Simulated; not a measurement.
## The self-interstitial Zr_i (6-fold void) in ZrO2 (P2_1/c) at charge 0

Aim: the structure, spin and electronic states of Zr_i (6-fold void) in ZrO2 (P2_1/c) with charge 0. The model is a cell of 96 host atoms with 1 Zr put in.

Main program and level: unnamed code; plane-wave PAW DFT, r2SCAN; relaxation and single points of a defect supercell.

### Step 1. Starting point

The cell holds 97 atoms: 33 Zr and 64 O. Its edges and angles: a = 10.304 Å, b = 10.454 Å, c = 10.658 Å, α = 90.0°, β = 99.4°, γ = 90.0°. It derives from ZrO2 (space group P2_1/c). Nearest the centre at fractional (0.435, 0.018, 0.234): Zr97 at 0.00 Å, Zr25 at 2.03 Å, O54 at 2.03 Å, O36 at 2.03 Å, O9 at 2.03 Å, O35 at 2.17 Å, O53 at 2.21 Å, O32 at 2.62 Å.

The host's dielectric constants go in as inputs: principal values (4.99, 5.46, 5.48) for the electrons alone, principal values (17.55, 22.75, 24.92) with the ions, computed on the host (DFPT, PBEsol, on the r2SCAN cell), and a cell off the functional's own equilibrium shifts the ionic part.

The cell's shortest repeat is 10.3 Å.

### Step 2. Relaxation, r2SCAN

Each atom starts 0.05 Å or so off its site in a random direction. Forces are taken at one point at (¼, ¼, ¼).

Input file q0.relax/input.yaml:

```yaml
crystal:
  lattice:
    - [10.30448712, 0.0, 0.00352834]
    - [0.0, 10.45403705, 0.0]
    - [-1.74354127, 0.0, 10.51483505]
  atoms:
    - { symbol: Zr, position: [0.36192815, 0.47894413, 0.39512011] }
    - { symbol: Zr, position: [0.36192815, 0.27105587, 0.14512011] }
    - { symbol: Zr, position: [0.13807185, 0.22894413, 0.35487989] }
    - { symbol: Zr, position: [0.13807185, 0.02105587, 0.10487989] }
    - { symbol: O, position: [0.0346024, 0.08315554, 0.42201239] }
    - { symbol: O, position: [0.0346024, 0.16684446, 0.17201239] }
    - { symbol: O, position: [0.27519842, 0.12868602, 0.01104655] }
    - { symbol: O, position: [0.22480158, 0.37868602, 0.23895345] }
    - { symbol: O, position: [0.27519842, 0.12131398, 0.26104655] }
[... 1 atom line left out ...]
    - { symbol: O, position: [0.4653976, 0.33315554, 0.32798761] }
    - { symbol: O, position: [0.4653976, 0.41684446, 0.07798761] }
[... 4 atom lines left out ...]
    - { symbol: O, position: [0.0346024, 0.08315554, 0.92201239] }
[... 1 atom line left out ...]
    - { symbol: O, position: [0.27519842, 0.12868602, 0.51104655] }
[... 2 atom lines left out ...]
    - { symbol: O, position: [0.22480158, 0.37131398, 0.98895345] }
[... 2 atom lines left out ...]
    - { symbol: Zr, position: [0.36192815, 0.97894413, 0.39512011] }
    - { symbol: Zr, position: [0.36192815, 0.77105587, 0.14512011] }
    - { symbol: Zr, position: [0.13807185, 0.72894413, 0.35487989] }
[... 3 atom lines left out ...]
    - { symbol: O, position: [0.27519842, 0.62868602, 0.01104655] }
    - { symbol: O, position: [0.22480158, 0.87868602, 0.23895345] }
    - { symbol: O, position: [0.27519842, 0.62131398, 0.26104655] }
    - { symbol: O, position: [0.22480158, 0.87131398, 0.48895345] }
    - { symbol: O, position: [0.4653976, 0.83315554, 0.32798761] }
    - { symbol: O, position: [0.4653976, 0.91684446, 0.07798761] }
    - { symbol: Zr, position: [0.36192815, 0.97894413, 0.89512011] }
[... 8 atom lines left out ...]
    - { symbol: O, position: [0.22480158, 0.87131398, 0.98895345] }
    - { symbol: O, position: [0.4653976, 0.83315554, 0.82798761] }
    - { symbol: O, position: [0.4653976, 0.91684446, 0.57798761] }
[... 2 atom lines left out ...]
    - { symbol: Zr, position: [0.63807185, 0.22894413, 0.35487989] }
    - { symbol: Zr, position: [0.63807185, 0.02105587, 0.10487989] }
    - { symbol: O, position: [0.5346024, 0.08315554, 0.42201239] }
    - { symbol: O, position: [0.5346024, 0.16684446, 0.17201239] }
    - { symbol: O, position: [0.77519842, 0.12868602, 0.01104655] }
    - { symbol: O, position: [0.72480158, 0.37868602, 0.23895345] }
    - { symbol: O, position: [0.77519842, 0.12131398, 0.26104655] }
[... 6 atom lines left out ...]
    - { symbol: Zr, position: [0.63807185, 0.02105587, 0.60487989] }
    - { symbol: O, position: [0.5346024, 0.08315554, 0.92201239] }
    - { symbol: O, position: [0.5346024, 0.16684446, 0.67201239] }
    - { symbol: O, position: [0.77519842, 0.12868602, 0.51104655] }
[... 5 atom lines left out ...]
    - { symbol: Zr, position: [0.86192815, 0.97894413, 0.39512011] }
[... 1 atom line left out ...]
    - { symbol: Zr, position: [0.63807185, 0.72894413, 0.35487989] }
[... 2 atom lines left out ...]
    - { symbol: O, position: [0.5346024, 0.66684446, 0.17201239] }
[... 1 atom line left out ...]
    - { symbol: O, position: [0.72480158, 0.87868602, 0.23895345] }
[... 1 atom line left out ...]
    - { symbol: O, position: [0.72480158, 0.87131398, 0.48895345] }
[... 1 atom line left out ...]
    - { symbol: O, position: [0.9653976, 0.91684446, 0.07798761] }
[... 9 atom lines left out ...]
    - { symbol: O, position: [0.72480158, 0.87131398, 0.98895345] }
[... 2 atom lines left out ...]
    - { symbol: Zr, position: [0.435378, 0.017799, 0.233722] }
  host:
    repeats: [2, 2, 2]
    atoms:
      - { symbol: Zr, position: [0.7238563, 0.95788826, 0.79024022] }
      - { symbol: Zr, position: [0.7238563, 0.54211174, 0.29024022] }
      # ... 10 more atoms of the perfect host
basis:
  ecutwfc: 500
  xc_grid: 2
hamiltonian:
  xc: r2scan
  pseudopotentials: { kind: paw, paw: { folder: soft_1 } }
kpoints:
  mp_grid: { grid: [1, 1, 1], shift: [0.25, 0.25, 0.25] }
scf:
  occupations: { method: fixed }
  max_iter: 60
output:
  forces: true
  charged_corrections:
    epsilon: [[5.41, 0.0, 0.17], [0.0, 5.46, 0.0], [0.17, 0.0, 5.06]]
    static_epsilon: [[24.57, 0.0, 1.56], [0.0, 22.75, 0.0], [1.56, 0.0, 17.9]]
    defect_position: [0.435378, 0.017799, 0.233722]
relax:
  f_tol: 0.02
  max_steps: 80
  random_displacement: { amplitude: 0.05, seed: 5316 }
checkpoint:
  write: "../q0.relax.run"
  compress: false
  write_wavefunctions: true
  write_every: 100000
```

Run with:

```sh
> dft run input.yaml --threads 6 --pin off --max-ram 37683MiB --backend cuda --events-out ev --progress --plain --runs-dir out
```

Numbers of over 12 decimals in the logs are rounded to 6 here.

What it wrote:

```text
[... repeated set-up lines and file paths are left out, and long positions are rounded to six places ...]
Engine: dft, x86_64-unknown-linux-gnu
Pseudopotentials: kind: paw
Pseudopotential: Zr, paw, valence charge 12, recommended cutoff 500 eV (meta_gga), soft_1/Zr.paw
Pseudopotential: O, paw, valence charge 6, recommended cutoff 500 eV (meta_gga), soft_1/O.paw
Functional definition: r2SCAN
  parameter k0 = 0.174
  parameter k1 = 0.065
  parameter a1 = 4.9479
  exchange = r2scan_x(k0 = k0, k1 = k1, a1 = a1)
  correlation = r2scan_c
device memory: the entry about to start is reckoned to put 6.4 GiB on a device that reports 61.6 GiB free
GPU FFT provider: cuFFT
GPU libraries: cuBLAS 13.8.2, cuFFT 12.4.0, cuSOLVER 12.3.4
Crystal: 97 atoms, lattice volume = 1132.759 Å³
Basis set: ecut = 500 eV, 28759 PW (Γ), exchange–correlation on 160×160×160 points (8 copies of the dense FFT grid, shifted against one another)
Bands: 487, of which v1, the nominal top of the filled ones, is band 390 counted from 1 (389 counted from 0)
Symmetry: 1 space group operations
k-points: 1
Non-local potential: Zr, projectors of the file, l = 0: 3, l = 1: 2, l = 2: 2, l = 3: 1
Non-local potential: O, projectors of the file, l = 0: 2, l = 1: 2, l = 2: 1
PAW form: soft (Blöchl's): semilocal exchange-correlation on the pseudo side does not see the compensation charge
PAW frozen core: Zr, regenerated for the run's functional (the file was generated under x = pbe(κ = 0.804, μ = 0.219515), c = pbe(β = 0.066725))
PAW frozen core: O, regenerated for the run's functional (the file was generated under x = pbe(κ = 0.804, μ = 0.219515), c = pbe(β = 0.066725))
PAW one-centre angular grid: Zr, 590 points (default); XC on 160 Gauss nodes
PAW one-centre angular grid: O, 302 points (default); XC on 160 Gauss nodes
Initial density: superposition of atomic densities (chi_scale 0.1, normalization cell, long waves kept (reshape's long-wave potential 0.47 eV rms))
Initial wavefunctions: pseudopotential atomic-orbital guess
GPU buffer pool allocated for 512000 grid points (all kernels)
GPU transforms: local potential: pruned to the plane-wave sphere, on 75×80×80; band sums: pruned to the plane-wave sphere, on 80×80×80
Functional: x = r2scan, c = r2scan; τ floored in thin density (d = 2e-4 eV/Å³)
SCF iter   1: F=—  HF=-175015.431119 eV  |F-HF|=—  |Δ(HF+E_count)|=         —  Δρ=6.84e-2  dr2=1.04e2  dr2_τ=9.94e0  ethr=3.10e-3  ⟨swp⟩=5.0  Hψ=1609  notcnv=0  defer=95
preconditioner: auto → Resta (q_TF=auto, 2.564 Å⁻¹)  ε∞=3.8  [insulator: Δε(μ)=0.477 eV  Ē_g=17.478 eV  n_scr=316 (ndim 8)  ℏωp=29.2 eV  f_vac=0.000  ε∞_Penn≈3.8]
SCF iter   2: F=—  HF=-175005.100545 eV  |F-HF|=—  |Δ(HF+E_count)|=    1.03e1  Δρ=3.58e-2  dr2=1.29e1  dr2_τ=2.52e0  ethr=3.10e-3  ⟨swp⟩=3.0  Hψ=900  notcnv=0  defer=95
SCF iter   3: F=—  HF=-175007.615853 eV  |F-HF|=—  |Δ(HF+E_count)|=    2.52e0  Δρ=1.80e-2  dr2=3.97e0  dr2_τ=4.08e-1  ethr=1.66e-3  ⟨swp⟩=2.0  Hψ=786  notcnv=0  defer=93
SCF iter   4: F=—  HF=-175007.851920 eV  |F-HF|=—  |Δ(HF+E_count)|=   2.36e-1  Δρ=7.16e-3  dr2=1.33e0  dr2_τ=1.12e-1  ethr=5.09e-4  ⟨swp⟩=2.0  Hψ=787  notcnv=0  defer=94
SCF iter   5: F=—  HF=-175007.731900 eV  |F-HF|=—  |Δ(HF+E_count)|=   1.20e-1  Δρ=2.47e-3  dr2=8.98e-2  dr2_τ=1.22e-2  ethr=1.70e-4  ⟨swp⟩=4.0  Hψ=664  notcnv=0  defer=95
SCF iter   6: F=—  HF=-175007.734407 eV  |F-HF|=—  |Δ(HF+E_count)|=   2.51e-3  Δρ=1.10e-3  dr2=1.24e-2  dr2_τ=1.61e-3  ethr=1.15e-5  ⟨swp⟩=4.0  Hψ=658  notcnv=0  defer=95
SCF iter   7: F=—  HF=-175007.736993 eV  |F-HF|=—  |Δ(HF+E_count)|=   2.59e-3  Δρ=4.09e-4  dr2=2.13e-3  dr2_τ=2.72e-4  ethr=1.59e-6  ⟨swp⟩=2.0  Hψ=655  notcnv=0  defer=95
SCF iter   8: F=—  HF=-175007.738627 eV  |F-HF|=—  |Δ(HF+E_count)|=   1.63e-3  Δρ=1.21e-4  dr2=2.16e-4  dr2_τ=2.30e-5  ethr=2.74e-7  ⟨swp⟩=2.0  Hψ=745  notcnv=0  defer=95
SCF iter   9: F=—  HF=-175007.738655 eV  |F-HF|=—  |Δ(HF+E_count)|=   2.74e-5  Δρ=4.78e-5  dr2=3.13e-5  dr2_τ=3.83e-6  ethr=2.77e-8  ⟨swp⟩=3.0  Hψ=767  notcnv=0  defer=95
SCF iter  10: F=-175007.738654 eV  HF=-175007.738656 eV  |F-HF|=1.92e-6  |Δ(HF+E_count)|=   1.30e-6  Δρ=1.77e-5  dr2=4.33e-6  dr2_τ=4.55e-7  ethr=1.28e-9  ⟨swp⟩=4.0  Hψ=1465  notcnv=0
SCF 1 converged in 10 iterations: F = -175007.738654 eV  dr2 = 4.33e-6
  greatest PAW one-centre occupation: 1.007 electrons in one spin orbital (limit 2), on the Zr atom at site 96 (counted from 0), in its partial waves of l = 0
relax step   1: F+E_penalty+E_count = -175007.73865422 eV  Δ(F+E_penalty+E_count) = +0.000e0 eV  max|allowed force component| = 1.322e1 eV/Å  Δτ_max = 0.0000 Å  (10 SCF iters, dr2 threshold 1.00e-5 eV, accepted)
[... the SCF cycles and remarks between the steps are left out from here to the last step ...]
relax step   2: F+E_penalty+E_count = -175012.66879459 eV  Δ(F+E_penalty+E_count) = -4.930e0 eV  max|allowed force component| = 3.260e0 eV/Å  Δτ_max = 0.1913 Å  (7 SCF iters, dr2 threshold 1.00e-4 eV, accepted)
relax step   3: F+E_penalty+E_count = -175014.80333469 eV  Δ(F+E_penalty+E_count) = -2.135e0 eV  max|allowed force component| = 8.571e-1 eV/Å  Δτ_max = 0.1817 Å  (7 SCF iters, dr2 threshold 1.00e-4 eV, accepted)
relax step   4: F+E_penalty+E_count = -175015.19324484 eV  Δ(F+E_penalty+E_count) = -3.899e-1 eV  max|allowed force component| = 6.315e-1 eV/Å  Δτ_max = 0.2000 Å  (7 SCF iters, dr2 threshold 4.59e-5 eV, accepted)
relax step   5: F+E_penalty+E_count = -175015.28116771 eV  Δ(F+E_penalty+E_count) = -8.792e-2 eV  max|allowed force component| = 3.086e-1 eV/Å  Δτ_max = 0.0466 Å  (5 SCF iters, dr2 threshold 2.76e-5 eV, accepted)
relax step   6: F+E_penalty+E_count = -175015.16174419 eV  Δ(F+E_penalty+E_count) = +1.194e-1 eV  max|allowed force component| = 1.168e0 eV/Å  Δτ_max = 0.2000 Å  (7 SCF iters, dr2 threshold 2.27e-5 eV, rejected (line search))
relax step   7: F+E_penalty+E_count = -175015.32477173 eV  Δ(F+E_penalty+E_count) = -4.360e-2 eV  max|allowed force component| = 2.285e-1 eV/Å  Δτ_max = 0.0778 Å  (9 SCF iters, accepted)
relax step   8: F+E_penalty+E_count = -175015.34264264 eV  Δ(F+E_penalty+E_count) = -1.787e-2 eV  max|allowed force component| = 3.665e-1 eV/Å  Δτ_max = 0.0942 Å  (6 SCF iters, dr2 threshold 1.25e-5 eV, accepted)
relax step   9: F+E_penalty+E_count = -175015.36342820 eV  Δ(F+E_penalty+E_count) = -2.079e-2 eV  max|allowed force component| = 3.084e-1 eV/Å  Δτ_max = 0.0448 Å  (6 SCF iters, dr2 threshold 7.37e-5 eV, accepted)
relax step  10: F+E_penalty+E_count = -175015.37924612 eV  Δ(F+E_penalty+E_count) = -1.582e-2 eV  max|allowed force component| = 1.553e-1 eV/Å  Δτ_max = 0.0229 Å  (5 SCF iters, dr2 threshold 6.73e-5 eV, accepted)
relax step  11: F+E_penalty+E_count = -175015.38093887 eV  Δ(F+E_penalty+E_count) = -1.693e-3 eV  max|allowed force component| = 8.014e-2 eV/Å  Δτ_max = 0.0084 Å  (4 SCF iters, dr2 threshold 6.12e-6 eV, accepted)
relax step  12: F+E_penalty+E_count = -175015.38174534 eV  Δ(F+E_penalty+E_count) = -8.065e-4 eV  max|allowed force component| = 2.030e-2 eV/Å  Δτ_max = 0.0035 Å  (4 SCF iters, dr2 threshold 1.63e-6 eV, accepted)
relax step  13: F+E_penalty+E_count = -175015.38153245 eV  Δ(F+E_penalty+E_count) = +2.129e-4 eV  max|allowed force component| = 5.008e-2 eV/Å  Δτ_max = 0.0063 Å  (6 SCF iters, rejected (line search))
SCF iter   1: F=—  HF=-175015.379702 eV  |F-HF|=—  |Δ(HF+E_count)|=         —  Δρ=2.25e-4  dr2=7.63e-4  dr2_τ=6.59e-3  ethr=1.07e-6  ⟨swp⟩=4.0  Hψ=1024  notcnv=0  defer=95
SCF iter   2: F=—  HF=-175015.380597 eV  |F-HF|=—  |Δ(HF+E_count)|=   8.95e-4  Δρ=1.14e-4  dr2=9.64e-5  dr2_τ=1.51e-5  ethr=9.78e-8  ⟨swp⟩=3.0  Hψ=883  notcnv=0  defer=89
SCF iter   3: F=—  HF=-175015.381953 eV  |F-HF|=—  |Δ(HF+E_count)|=   1.36e-3  Δρ=4.66e-5  dr2=1.93e-5  dr2_τ=2.45e-6  ethr=1.24e-8  ⟨swp⟩=2.0  Hψ=756  notcnv=0  defer=89
SCF iter   4: F=—  HF=-175015.381956 eV  |F-HF|=—  |Δ(HF+E_count)|=   3.66e-6  Δρ=1.29e-5  dr2=1.69e-6  dr2_τ=2.66e-7  ethr=2.47e-9  ⟨swp⟩=3.0  Hψ=757  notcnv=0  defer=89
SCF iter   5: F=—  HF=-175015.381957 eV  |F-HF|=—  |Δ(HF+E_count)|=   3.94e-7  Δρ=5.36e-6  dr2=2.17e-7  dr2_τ=2.63e-8  ethr=2.17e-10  ⟨swp⟩=3.0  Hψ=661  notcnv=0  defer=89
SCF iter   6: F=-175015.381957 eV  HF=-175015.381957 eV  |F-HF|=5.59e-9  |Δ(HF+E_count)|=   1.32e-7  Δρ=1.36e-6  dr2=2.00e-8  dr2_τ=3.11e-9  ethr=1.28e-11  ⟨swp⟩=5.0  Hψ=1409  notcnv=0
SCF 14 converged in 6 iterations: F = -175015.381957 eV  dr2 = 2.00e-8
relax step  14: F+E_penalty+E_count = -175015.38195678 eV  Δ(F+E_penalty+E_count) = -2.114e-4 eV  max|allowed force component| = 8.079e-3 eV/Å  Δτ_max = 0.0031 Å  (6 SCF iters, accepted)
NSCF: frozen V_eff on 1 k-points
the band table was solved once a step of the walk had ended and its energy, with any forces and stress, was formed, with the checks that follow a solve (2573 applications of the Hamiltonian). They found nothing against the state; [...]
iter 1 solved again at ethr=2.65e-12 eV; its pass at ethr=3.10e-3 eV (dr2=2.07e-8 eV) is discarded
SCF iter   1: F=—  HF=-175015.381957 eV  |F-HF|=—  |Δ(HF+E_count)|=         —  Δρ=1.36e-6  dr2=2.01e-8  dr2_τ=3.11e-9  ethr=2.65e-12  ⟨swp⟩=2.0  Hψ=1745  notcnv=0
SCF iter   2: F=-175015.381957 eV  HF=-175015.381957 eV  |F-HF|=1.78e-9  |Δ(HF+E_count)|=  3.78e-10  Δρ=6.01e-7  dr2=4.45e-9  dr2_τ=4.28e-10  ethr=2.58e-12  ⟨swp⟩=4.0  Hψ=1243  notcnv=0
SCF 15 converged in 2 iterations: F = -175015.381957 eV  dr2 = 4.45e-9
NSCF: frozen V_eff on 1 k-points
the band table was solved once a step of the walk had ended and its energy, with any forces and stress, was formed, with the checks that follow a solve (1831 applications of the Hamiltonian). They found nothing against the state; [...]
SCF converged after 2 iterations
Free energy (F): -175015.381957 eV
Harris-Foulkes:  -175015.381957 eV  (|F-HF|=1.78e-9)
Internal energy: -175015.381957 eV  (E = F + TS)
E sigma→0 (E₀):  -175015.381957 eV
Fermi energy:    13.847147 eV
--- Per-component energies (eV) ---
  E_band       = -3499.170631
  E_kinetic    = 21396.651345
  E_local      = -40124.937719  (includes V_loc(G=0)·N_el)
  E_nonlocal   = 5682.400629
  E_hartree    = 14038.306132
  E_xc         = -9545.301390
  E_vxc        = -13329.534685  (∫ρ·V_xc dr)
  E_paw        = -108906.658980  (= ΣΔE_a)
  E_vpaw       = -6013.234597  (= ΣTr[D̂ρ^β])
  E_aug_tail   = 0.017021  (compensation charges beyond the density's cutoff)
  E_vtau       = 812.854592  (kinetic-family band-sum trace: ∫τ·v_τ [+ j·A + Jᵃ·Aᵃ] dr)
  E_ewald      = -57548.378283
  E_core_change = -7.480712  (= ΣΔE_core)
  E_smearing   = -0.000000  (= −TS)
  E_closure    = -0.000000  (closes the sum)
  Σ components = -175015.381957   (vs F -175015.381957, Δ=0.00e0)
--- Forces (eV/Å), atoms counted from 1 ---
  atom   1  Zr    -0.00187677     0.00061419     0.00502108
  atom   2  Zr    -0.00103175     0.00446341     0.00166293
  [... 6 atoms left out ...]
  atom   9  O      0.00025600    -0.00366172     0.00119644
  [... 15 atoms left out ...]
  atom  25  Zr    -0.00493641    -0.00228652     0.00808430
  atom  26  Zr    -0.00086586    -0.00081617     0.00136820
  [... 5 atoms left out ...]
  atom  32  O      0.00162933    -0.00022943    -0.00040555
  [... 2 atoms left out ...]
  atom  35  O     -0.00122976     0.00292494    -0.00271042
  atom  36  O      0.00118396     0.00260916     0.00112288
  [... 15 atoms left out ...]
  atom  52  Zr     0.00069499     0.00376039    -0.00321242
  atom  53  O      0.00111944    -0.00289803    -0.00175352
  atom  54  O      0.00043470    -0.00279283     0.00340596
  [... 42 atoms left out ...]
  atom  97  Zr    -0.00360587     0.00301607    -0.00550429
  max |Σ_I F_I| component: 2.28e-3 eV/Å
--- Band table (eV) ---
  k-point 0: bands = ["-38.7460", "-38.7194", "-38.6899", "-38.6636", [... 479 left out ...] "17.8844", "17.9397", "17.9506", "17.9926"]
--- Relaxed structure (14 steps of the walk, 12 accepted, 0 SCFs on fresh bases) ---
  F+E_penalty+E_count = -175015.38195678 eV   max|allowed force component| = 8.079e-3 eV/Å
  atoms:
    - { symbol: Zr, position: [0.361466, 0.480179, 0.398065] }
    - { symbol: Zr, position: [0.362099, 0.284543, 0.148874] }
    [... 6 atoms left out ...]
    - { symbol: O, position: [0.274103, 0.133849, 0.272638] }
    [... 15 atoms left out ...]
    - { symbol: Zr, position: [0.346697, 0.978805, 0.424974] }
    - { symbol: Zr, position: [0.361866, 0.758217, 0.145787] }
    [... 5 atoms left out ...]
    - { symbol: O, position: [0.239352, 0.888080, 0.246741] }
    [... 2 atoms left out ...]
    - { symbol: O, position: [0.471845, 0.838587, 0.324629] }
    - { symbol: O, position: [0.479411, 0.896477, 0.067943] }
    [... 15 atoms left out ...]
    - { symbol: Zr, position: [0.651868, 0.019414, 0.097813] }
    - { symbol: O, position: [0.520541, 0.083733, 0.414135] }
    - { symbol: O, position: [0.544237, 0.184029, 0.157105] }
    [... 42 atoms left out ...]
    - { symbol: Zr, position: [0.426351, 0.020319, 0.209365] }
```

Wall time 28 s (1 × NVIDIA H100 80GB HBM3 with 6 threads of AMD EPYC 7R13 (Zen 3), shared host); peak memory 2.2 GiB; 45 s of CPU time.

Step by step:

```tsv
step	energy less that of the first step (eV)	largest force component (eV/Å)
1	0.0000	13.2249
2	-4.9301	3.2597
3	-7.0647	0.8571
4	-7.4546	0.6315
5	-7.5425	0.3086
6	-7.4231	1.1678
7	-7.5861	0.2285
8	-7.6040	0.3665
9	-7.6248	0.3084
10	-7.6406	0.1553
11	-7.6423	0.0801
12	-7.6431	0.0203
13	-7.6429	0.0501
14	-7.6433	0.0081
```

Relaxation steps 6, 13 were tried and not accepted.

The atoms that moved most (Å, from the sites as typed, ahead of the random displacement, the mean shift of all atoms taken out):

```tsv
atom	dx	dy	dz	length
Zr25	-0.211	0.000	0.311	0.376
O7	0.183	-0.142	0.239	0.333
O36	0.160	-0.211	-0.108	0.286
O54	0.123	0.181	-0.159	0.271
Zr97	-0.052	0.028	-0.259	0.265
O34	-0.159	-0.100	0.147	0.238
O32	0.135	0.100	0.080	0.185
O9	-0.033	0.133	0.120	0.182
```

The largest force component ends at 0.0081 eV/Å, within the tolerance of 0.02 eV/Å. The energy fell by 7.64 eV, counted from the randomly displaced start.

Neighbours of Zr97 at the end:

```tsv
atom	distance (Å)
O36	2.125
O9	2.161
O54	2.222
O35	2.269
O7	2.331
O53	2.335
O32	2.456
Zr25	2.600
```

[end of part 1 of 2]

[Logs are printed without paths, hosts, clocks, repeated set-up lines and the standing remarks that a program may print on its own settings, such as how far it seeks lower states.]

[Hosts, paths, dates, database ids (printed as entryN), source tags and the programs' standing remarks are cut or masked in the printed files.]

[A defect's name tells the site on which it was built; relaxed atoms can leave that site.]

[For some hosts the program warned that the k-mesh of the response run may be too coarse for force constants and the static dielectric constant; such warnings are not shown here.]
